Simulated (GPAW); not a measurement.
Two runs for the Cl K edge of atom 3 in PdCl2 (P2_1/c). Run A: GPAW, LDA, full core hole (charged cell), 12-atom cell with 6.9 Å between holes, 3×3×3 k points, dipole transitions, Gaussian full width 0.9 eV up to 4 eV, rising linearly to 3.5 eV at 25 eV. Run B has a fault in its input.

Energy from the lowest empty level; intensity scaled to a mean of 1 over the first 20 eV:

```csv
E (eV),A,B
-2.0,0.00,0.26
-1.4,0.00,0.30
-0.8,0.03,0.35
-0.2,0.67,0.39
0.4,2.06,0.44
1.0,1.02,0.48
1.6,0.23,0.53
2.2,0.03,0.58
2.8,0.00,0.63
3.4,0.00,0.68
4.0,0.09,0.74
4.6,0.52,0.80
5.2,1.33,0.86
5.8,1.81,0.92
6.4,1.26,0.98
7.0,0.69,1.03
7.6,0.64,1.08
8.2,1.03,1.13
8.8,1.44,1.16
9.4,1.65,1.19
10.0,1.68,1.20
10.6,1.54,1.20
11.2,1.35,1.20
11.8,1.19,1.19
12.4,1.04,1.18
13.0,0.90,1.16
13.6,0.83,1.15
14.2,0.83,1.14
14.8,0.87,1.13
15.4,0.91,1.13
16.0,0.94,1.13
16.6,1.00,1.14
17.2,1.10,1.15
17.8,1.20,1.16
18.4,1.28,1.17
19.0,1.31,1.18
19.6,1.29,1.19
20.2,1.24,1.20
20.8,1.17,1.20
21.4,1.11,1.20
22.0,1.08,1.20
22.6,1.08,1.20
23.2,1.10,1.19
23.8,1.12,1.19
24.4,1.13,1.18
25.0,1.13,1.18
25.6,1.11,1.17
26.2,1.09,1.17
26.8,1.07,1.17
27.4,1.06,1.17
28.0,1.06,1.17
28.6,1.07,1.18
29.2,1.08,1.19
29.8,1.09,1.20
30.4,1.11,1.22
31.0,1.13,1.24
31.6,1.15,1.26
```

Question: What went wrong in run B?

The broadening is far too large. Against the first run the r.m.s. difference is 38 %. Another feature, at 10.6 eV (1.20), becomes the highest below 16 eV; the one at 0.4 eV is gone. Other settings could leave a like mark; this is the one that was changed.

What the underlying runs cost (GPAW, LDA, PdCl2, cutoff 430 eV), all on 4 MPI ranks of Arm Neoverse V1, shared host:

| run | atoms | k-mesh | spectrum's k-mesh | empty bands | core hole | wall time |
| --- | --- | --- | --- | --- | --- | --- |
| SCF | 6 | 5×6×4 | – | – | – | 41 s |
| core-level spectrum | 12 | 3×3×3 | 3×3×3 | 187 | FCH | 4.8 min |
| core-level spectrum (altered settings) | 12 | 3×3×3 | 3×3×3 | 187 | FCH | 4.8 min |

[Banner, clock and machine lines of the logs are left out without a mark of their own.]

[Logs are printed without paths, hosts, clocks, repeated set-up lines and the standing remarks that a program may print on its own settings, such as how far it seeks lower states.]

[Hosts, paths, dates, database ids (printed as entryN), source tags and the programs' standing remarks are cut or masked in the printed files.]

[Lists of maxima count a maximum above −3 eV only where it reaches 4 % of the highest in the window and stands out from its surroundings by 2 % of it (1.5 % where it reaches 55 %); shoulders and weaker maxima are passed over, and of the rest the first, up to two pre-edge ones and the few strongest are named.]
